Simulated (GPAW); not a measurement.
**ZnGeP2 (I-42d): G0W0 on several meshes in GPAW**

Wanted: mesh dependence and cost of G0W0 for ZnGeP2 (I-42d).

Calculated with GPAW 26.7.0; PBE and many-body steps on it, plane waves.

The database entry behind the starting cell differs from later determinations by our own check (c about 0.5 % long), so it need not match the best structure at ambient conditions.

## 1. The starting structure

Symmetry: I-42d, No. 122, tetragonal system. Conventional cell: a = 5.460 Å, b = 5.460 Å, c = 10.760 Å, α = 90.00°, β = 90.00°, γ = 90.00°. Nearest to Zn lie 4 P at 2.40 Å. Ge has 4 P at 2.31 Å nearest. Nearest to P lie 2 Ge at 2.31 Å and 2 Zn at 2.40 Å. Farther neighbours are not listed.

Structure file:

```xyz
8
Lattice="-2.7300 2.7300 5.3800 2.7300 -2.7300 5.3800 2.7300 2.7300 -5.3800" Properties=species:S:1:pos:R:3 pbc="T T T"
Zn    0.0000    0.0000    0.0000
Zn    0.0000    2.7300    2.6900
Ge    0.0000    0.0000    5.3800
Ge    2.7300    0.0000    2.6900
P     1.4414    1.3650    1.3450
P     1.3650    4.0186   -1.3450
P     1.2886    1.3650    6.7250
P     1.3650   -1.2886    4.0350
```

The cell and positions come from the Crystallography Open Database and are kept as given unless a step says otherwise.

## 2. Empty states on the mesh, 4×4×4 mesh, 374 bands

This step: GPAW 26.7.0; DFT, PBE, plane waves, PAW.

The sums over transitions need many empty states on a uniform mesh; this step solves for them.

run.py

```python
import json
import numpy as np
from gpaw.mpi import world
from gpaw import GPAW

calc = GPAW('gs.gpw').fixed_density(kpts={'size': (4, 4, 4), 'gamma': True},
    nbands=436,
    convergence={'bands': 374},
    txt='nscf.txt')
calc.write('full.gpw', mode='all')
res = {}
kpts = calc.get_ibz_k_points()
res['kpts'] = kpts
res['eigenvalues'] = [calc.get_eigenvalues(kpt=k) for k in range(len(kpts))]
res['n_electrons'] = calc.get_number_of_electrons()

if world.rank == 0:
    with open('result.json', 'w') as f:
        json.dump(res, f, default=lambda x: x.tolist())
```

On the command line:

```bash
mpirun -n 4 gpaw python run.py
```

Numbers of over 12 decimals in the logs are rounded to 6 here.

Log:

```text
Diagonalizing LCAO Hamiltonian
Converting LCAO to pw mode
convergence criteria:
- Maximum integral of absolute [eigenst]ate change: 4e-08 eV^2 / valence electron
maximum number of iterations: 100

SCF iterations
|iter     |     time |      energy | eigst |  dens |
|iter:   1|  |             | +4.73 |       |
|iter:   2|  |             | +3.55 |       |
|iter:   3|  |             | +2.48 |       |
[...]
|iter:  18|  |             | -7.11 |       |
|iter:  19|  |             | -7.34 |       |
|iter:  20|  |             | -7.59c|       |
SCF steps: 20
  __  _  _
 | _ |_)|_||  |
 |__||  | ||/\| - 26.7.0

Input parameters:
  mode=PW(ecut=600.0),
  convergence={'bands': 374},
  gpts=array([40, 40, 40]),
  kpts=MonkhorstPack(size=(4, 4, 4), gamma=True),
  maxiter=100,
  nbands=436,
  occupations=Occupations(name='fermi-dirac', width=0.001, fixmagmom=False),
  parallel={},
  xc=XC(name='PBE')
# Writing to full.gpw (mode='all')
  [... matrices ...]

timing:  # [seconds]
  Total: 0.448  # ━━━━━━━━━━━━━━━━━━━━━━━━━━━━━━━━━━━━━━━━━━━━━━━━━━━━━━━━━━━
```

It took 7.5 min on 4 MPI ranks of Intel Xeon Platinum 8375C at 2.90GHz (Ice Lake), shared host; peak memory 2.2 GiB; 30 min of CPU time.

This step gave:

```yaml
gap: 1.402 eV
k_of_the_valence_top: 0, 0, 0
k_of_the_conduction_bottom: 0.5, 0.5, 0
least_direct_gap: 1.508 eV
k_points_computed: 14
lowest_point_of_the_top_converged_band_above_the_valence_top: 87.5017 eV
```

On this mesh the gap is 1.402 eV.

## 3. 4×4×4

G0W0 replaces the xc potential by the self-energy, built once from these orbitals. Only a window of levels is corrected, while the sums run over the empty bands that the input names.

This step: G0W0 on PBE, plane waves, PAW.

run.py

```python
import json
import numpy as np
from gpaw.mpi import world
from gpaw.response.g0w0 import G0W0

gw = G0W0('full.gpw',
    filename='gw',
    kpts=[0, 11],
    bands=(24, 28),
    ecut=60,
    nbands=169,
    integrate_gamma='WS',
    ppa=True)
gw.calculate()
res = {mode: {k: v for k, v in r.items() if k != 'sigma_eskwn'}
       for mode, r in gw.all_results.items()}

if world.rank == 0:
    with open('result.json', 'w') as f:
        json.dump(res, f, default=lambda x: x.tolist())
```

On the command line:

```bash
mpirun -n 4 gpaw python run.py
```

Log:

```text
Using integrator: PointIntegrator
FrequencyGridDescriptor(from 0.000+0.000j to 0.000+27.211j eV, 2 points)
Nonperiodic BCs:  [False False False]
Using integrator: PointIntegrator
FrequencyGridDescriptor(from 0.000+0.000j to 0.000+27.211j eV, 2 points)
Nonperiodic BCs:  [False False False]
  ___  _ _ _
 |   || | | |
 | | || | | |
 |__ ||_____|
 |___|

BZ k-points: Symmetries present (total): 4

  [... matrices ...]
64 k-points: 4 x 4 x 4 Monkhorst-Pack grid + [1/8,1/8,1/8]
14 k-points in the irreducible part of the Brillouin zone
       k-points in crystal coordinates                weights
   0:     0.00000000    0.00000000    0.00000000          1/64
   1:     0.25000000   -0.25000000    0.00000000          4/64
   2:     0.25000000   -0.25000000    0.25000000          4/64
   3:     0.25000000    0.00000000    0.00000000          8/64
   4:     0.25000000    0.25000000   -0.25000000          2/64
   5:     0.25000000    0.25000000    0.25000000          2/64
   6:     0.50000000    0.00000000    0.25000000          8/64
   7:     0.50000000    0.00000000    0.50000000          4/64
   8:     0.50000000    0.25000000    0.00000000          8/64
   9:     0.50000000    0.25000000    0.25000000          8/64
          ...
  13:     0.50000000    0.50000000    0.50000000          1/64

Distributing spins, k-points and bands (1 x 2 x 4) over 4 processes
Number of blocks: 1

Quasi particle states:
k-points (IBZ indices): [0, 11]
Band range: (24, 28)
  [... matrices ...]
Computational parameters:
Plane wave cut-off: 60 eV
Number of bands: 169
Coulomb cutoff: None
Broadening: 0.1 eV

fxc modes: GW
Kernel: RPA
Using Godby-Needs plasmon-pole approximation:
  Fitting energy: i*E0, E0 = 1.000 Hartree
Summing all q:

Calculating screened Coulomb potential
No Coulomb truncation
FrequencyGridDescriptor(from 0.000+0.000j to 0.000+27.211j eV, 2 points)
Removing empty qpoint cache files...

Calculating chi0 body with:
    Ground state adapter containing:
    Number of spins: 1
    Number of kpoints: 64
    Number of irreducible kpoints: 14
    Number of completely occupied states: 26
    Number of partially occupied states: 26
    Occupied states memory: 25.390625 M / cpu

    Linear response parametrization:
    q_c: [0.0, 0.0, 0.0]
    Number of frequency points: 2
    Planewave cutoff: 60.0
    Number of bands: 169
    Number of planewaves: 179
    Broadening (eta): 1e-06
    comm.size: 4
    kncomm.size: 4
    blockcomm.size: 1

    Memory estimate of potentially large arrays:
        chi0_wGG: 0.977814 M / cpu
Integrating chi0 body.

Symmetries of q_c:
    Direct symmetries (Uq -> q): 4
    Indirect symmetries (TUq -> q): 4
In total 8 allowed symmetries.

  [... matrices ...]
14 groups of equivalent kpoints. 78.125% reduction.

Integral kind: response function
Integrating chi0 head and wings.

Symmetries of q_c:
    Direct symmetries (Uq -> q): 4
    Indirect symmetries (TUq -> q): 4
In total 8 allowed symmetries.

  [... matrices ...]
14 groups of equivalent kpoints. 78.125% reduction.

Integral kind: response function wings

Calculating chi0 body with:
    Ground state adapter containing:
    Number of spins: 1
    Number of kpoints: 64
    Number of irreducible kpoints: 14
    Number of completely occupied states: 26
    Number of partially occupied states: 26
    Occupied states memory: 25.390625 M / cpu

    Linear response parametrization:
[... the further q-points ...]

Results:
f:      Occupation numbers
eps:     KS-eigenvalues [eV]
vxc:     KS vxc [eV]
exx:     Exact exchange [eV]
sigma:   Self-energies [eV]
dsigma:  Self-energy derivatives
Z:       Renormalization factors
qp:      QP-energies [eV]

k-point 0 (0): (0.000, 0.000, 0.000)                GW
band       f     eps     vxc     exx   sigma  dsigma       Z      qp
                                                                   GW
  24   1.000   5.136 -16.003 -17.754   1.529  -0.281   0.781   4.962
  25   1.000   5.193 -16.032 -17.816   1.542  -0.281   0.781   5.004
  26   0.000   6.701 -15.485 -11.218  -3.234  -0.268   0.789   7.515
  27   0.000   6.706 -11.209  -7.635  -3.383  -0.247   0.802   6.859

k-point 1 (11): (0.500, 0.500, 0.000)                GW
band       f     eps     vxc     exx   sigma  dsigma       Z      qp
                                                                   GW
  24   1.000   4.533 -15.266 -17.525   1.915  -0.288   0.776   4.266
  25   1.000   4.533 -15.266 -17.525   1.915  -0.288   0.776   4.266
  26   0.000   6.594 -14.017 -10.096  -3.179  -0.262   0.792   7.182
  27   0.000   6.594 -14.017 -10.096  -3.179  -0.262   0.792   7.182
```

Wall time 11 min (4 MPI ranks); peak memory 3.8 GiB; 46 min of CPU time.

Numbers from this step:

```
G0W0 gap on the points computed              : 1.856 eV
least direct G0W0 gap on the computed points : 1.856 eV
Z at the valence top                         : 0.7805
Z at the conduction bottom                   : 0.8017
starting gap on the mesh                     : 1.402 eV
k of the valence top                         : 0, 0, 0
k of the conduction bottom                   : 0, 0, 0
```

The gap on the mesh goes from 1.40 eV to 1.86 eV, a correction of +0.45 eV.

## 4. Empty states on the mesh, 2×2×2 mesh, 179 bands

This step: DFT, PBE, plane waves, PAW.

run.py

```python
import json
import numpy as np
from gpaw.mpi import world
from gpaw import GPAW

calc = GPAW('gs.gpw').fixed_density(kpts={'size': (2, 2, 2), 'gamma': True},
    nbands=208,
    convergence={'bands': 179},
    txt='nscf.txt')
calc.write('full.gpw', mode='all')
res = {}
kpts = calc.get_ibz_k_points()
res['kpts'] = kpts
res['eigenvalues'] = [calc.get_eigenvalues(kpt=k) for k in range(len(kpts))]
res['n_electrons'] = calc.get_number_of_electrons()

if world.rank == 0:
    with open('result.json', 'w') as f:
        json.dump(res, f, default=lambda x: x.tolist())
```

On the command line:

```bash
mpirun -n 4 gpaw python run.py
```

Log:

```text
Diagonalizing LCAO Hamiltonian
Converting LCAO to pw mode
convergence criteria:
- Maximum integral of absolute [eigenst]ate change: 4e-08 eV^2 / valence electron
maximum number of iterations: 100

SCF iterations
|iter     |     time |      energy | eigst |  dens |
|iter:   1|  |             | +4.47 |       |
|iter:   2|  |             | +3.33 |       |
|iter:   3|  |             | +2.37 |       |
[...]
|iter:  17|  |             | -7.04 |       |
|iter:  18|  |             | -7.32 |       |
|iter:  19|  |             | -7.92c|       |
SCF steps: 19
  __  _  _
 | _ |_)|_||  |
 |__||  | ||/\| - 26.7.0

Input parameters:
  mode=PW(ecut=600.0),
  convergence={'bands': 179},
  gpts=array([40, 40, 40]),
  kpts=MonkhorstPack(size=(2, 2, 2), gamma=True),
  maxiter=100,
  nbands=208,
  occupations=Occupations(name='fermi-dirac', width=0.001, fixmagmom=False),
  parallel={},
  xc=XC(name='PBE')
# Writing to full.gpw (mode='all')
  [... matrices ...]

timing:  # [seconds]
  Total: 0.082  # ━━━━━━━━━━━━━━━━━━━━━━━━━━━━━━━━━━━━━━━━━━━━━━━━━━━━━━━━━━━
```

Run time: 54 s. Hardware: 4 MPI ranks; peak memory 1.4 GiB; 3.6 min of CPU time.

This step gave:

| Quantity | Value |
| --- | --- |
| gap | 1.402 eV |
| k of the valence top | 0, 0, 0 |
| k of the conduction bottom | 0.5, 0.5, 0 |
| least direct gap | 1.508 eV |
| k points computed | 4 |
| lowest point of the top converged band, above the valence top | 47.31 eV |

On this mesh the gap is 1.402 eV.

## 5. 2×2×2

This step: G0W0 on PBE, plane waves, PAW.

run.py

```python
import json
import numpy as np
from gpaw.mpi import world
from gpaw.response.g0w0 import G0W0

gw = G0W0('full.gpw',
    filename='gw',
    kpts=[0, 2],
    bands=(24, 28),
    ecut=60,
    nbands=169,
    integrate_gamma='WS',
    ppa=True)
gw.calculate()
res = {mode: {k: v for k, v in r.items() if k != 'sigma_eskwn'}
       for mode, r in gw.all_results.items()}

if world.rank == 0:
    with open('result.json', 'w') as f:
        json.dump(res, f, default=lambda x: x.tolist())
```

On the command line:

```bash
mpirun -n 4 gpaw python run.py
```

Log:

```text
Using integrator: PointIntegrator
FrequencyGridDescriptor(from 0.000+0.000j to 0.000+27.211j eV, 2 points)
Nonperiodic BCs:  [False False False]
Using integrator: PointIntegrator
FrequencyGridDescriptor(from 0.000+0.000j to 0.000+27.211j eV, 2 points)
Nonperiodic BCs:  [False False False]
  ___  _ _ _
 |   || | | |
 | | || | | |
 |__ ||_____|
 |___|

BZ k-points: Symmetries present (total): 4

  [... matrices ...]
8 k-points: 2 x 2 x 2 Monkhorst-Pack grid + [1/4,1/4,1/4]
4 k-points in the irreducible part of the Brillouin zone
       k-points in crystal coordinates                weights
   0:     0.00000000    0.00000000    0.00000000          1/8
   1:     0.50000000    0.00000000    0.50000000          4/8
   2:     0.50000000    0.50000000    0.00000000          2/8
   3:     0.50000000    0.50000000    0.50000000          1/8

Distributing spins, k-points and bands (1 x 2 x 4) over 4 processes
Number of blocks: 1

Quasi particle states:
k-points (IBZ indices): [0, 2]
Band range: (24, 28)
  [... matrices ...]
Computational parameters:
Plane wave cut-off: 60 eV
Number of bands: 169
Coulomb cutoff: None
Broadening: 0.1 eV

fxc modes: GW
Kernel: RPA
Using Godby-Needs plasmon-pole approximation:
  Fitting energy: i*E0, E0 = 1.000 Hartree
Summing all q:

Calculating screened Coulomb potential
No Coulomb truncation
FrequencyGridDescriptor(from 0.000+0.000j to 0.000+27.211j eV, 2 points)
Removing empty qpoint cache files...

Calculating chi0 body with:
    Ground state adapter containing:
    Number of spins: 1
    Number of kpoints: 8
    Number of irreducible kpoints: 4
    Number of completely occupied states: 26
    Number of partially occupied states: 26
    Occupied states memory: 25.390625 M / cpu

    Linear response parametrization:
    q_c: [0.0, 0.0, 0.0]
    Number of frequency points: 2
    Planewave cutoff: 60.0
    Number of bands: 169
    Number of planewaves: 179
    Broadening (eta): 1e-06
    comm.size: 4
    kncomm.size: 4
    blockcomm.size: 1

    Memory estimate of potentially large arrays:
        chi0_wGG: 0.977814 M / cpu
Integrating chi0 body.

Symmetries of q_c:
    Direct symmetries (Uq -> q): 4
    Indirect symmetries (TUq -> q): 4
In total 8 allowed symmetries.

  [... matrices ...]
4 groups of equivalent kpoints. 50.0% reduction.

Integral kind: response function
Integrating chi0 head and wings.

Symmetries of q_c:
    Direct symmetries (Uq -> q): 4
    Indirect symmetries (TUq -> q): 4
In total 8 allowed symmetries.

  [... matrices ...]
4 groups of equivalent kpoints. 50.0% reduction.

Integral kind: response function wings

Calculating chi0 body with:
    Ground state adapter containing:
    Number of spins: 1
    Number of kpoints: 8
    Number of irreducible kpoints: 4
    Number of completely occupied states: 26
    Number of partially occupied states: 26
    Occupied states memory: 25.390625 M / cpu

    Linear response parametrization:
[... the further q-points ...]

Results:
f:      Occupation numbers
eps:     KS-eigenvalues [eV]
vxc:     KS vxc [eV]
exx:     Exact exchange [eV]
sigma:   Self-energies [eV]
dsigma:  Self-energy derivatives
Z:       Renormalization factors
qp:      QP-energies [eV]

k-point 0 (0): (0.000, 0.000, 0.000)                GW
band       f     eps     vxc     exx   sigma  dsigma       Z      qp
                                                                   GW
  24   1.000   5.136 -16.003 -17.966   1.771  -0.283   0.779   4.987
  25   1.000   5.193 -16.032 -18.087   1.832  -0.284   0.779   5.019
  26   0.000   6.701 -15.485 -10.828  -3.632  -0.273   0.786   7.505
[...]
k-point 1 (2): (0.500, 0.500, 0.000)                GW
band       f     eps     vxc     exx   sigma  dsigma       Z      qp
                                                                   GW
[...]
26   0.000   6.594 -14.017  -9.851  -3.458  -0.266   0.790   7.154
  27   0.000   6.594 -14.017  -9.851  -3.458  -0.266   0.790   7.154
```

It took 48 s on 4 MPI ranks; peak memory 2.4 GiB; 3.2 min of CPU time.

This step gave:

* G0W0 gap on the points computed: 1.799 eV
* least direct G0W0 gap on the computed points: 1.799 eV
* Z at the valence top: 0.7790
* Z at the conduction bottom: 0.7999
* starting gap on the mesh: 1.402 eV
* k of the valence top: 0, 0, 0
* k of the conduction bottom: 0, 0, 0

Against G0W0 in GPAW (4×4×4 mesh, 169 bands, screening to 60 eV, Godby-Needs plasmon pole), the gap moves by −0.057 eV.

## 6. Side by side

Times are wall times on 4 MPI ranks of Intel Xeon Platinum 8375C at 2.90GHz (Ice Lake), shared host, good to a factor of about two.

```csv
run,mesh,bands,screening cutoff (eV),DFT gap (eV),gap on the mesh (eV),direct (eV),time
4×4×4,4×4×4,169,60,1.402,1.856,1.856,11 min
2×2×2,2×2×2,169,60,1.402,1.799,1.799,48 s
```

## 7. What came out

| Quantity | Value |
| --- | --- |
| 4×4×4 | 1.856 eV |
| 2×2×2 | 1.799 eV |
| known limits | not at the basis limit; no spin-orbit coupling; coarse k mesh |

In words: 2×2×2: −0.057 eV against 4×4×4. Bands and cutoff are finite, so the gap is not at the basis limit. The miss can reach some tenths of an eV and take either sign; the mesh is an error of its own. These stock PAW sets were not made for GW; the filled d or f shell of Ge lies in the frozen core, which bears on start and correction. In the G0W0 runs levels were corrected at 2 k points alone, so a gap called «on the mesh» is the least over those, and an edge elsewhere would be missed. A denser mesh or path gives a starting gap of 1.34 eV: the GW mesh misses a band edge, so its gaps are not the fundamental one. The many-body steps are scalar-relativistic: spin-orbit coupling is not in them.

[Paths, hosts, dates, memory and timing lines, banners, echoed tables and standing remarks are left out of the program output.]

[Logs are printed without paths, hosts, clocks, repeated set-up lines and the standing remarks that a program may print on its own settings, such as how far it seeks lower states.]

[Runs of the session that timed out or met a known fault of the program may be left out.]

[Hosts, paths, dates, database ids (printed as entryN), source tags and the programs' standing remarks are cut or masked in the printed files.]
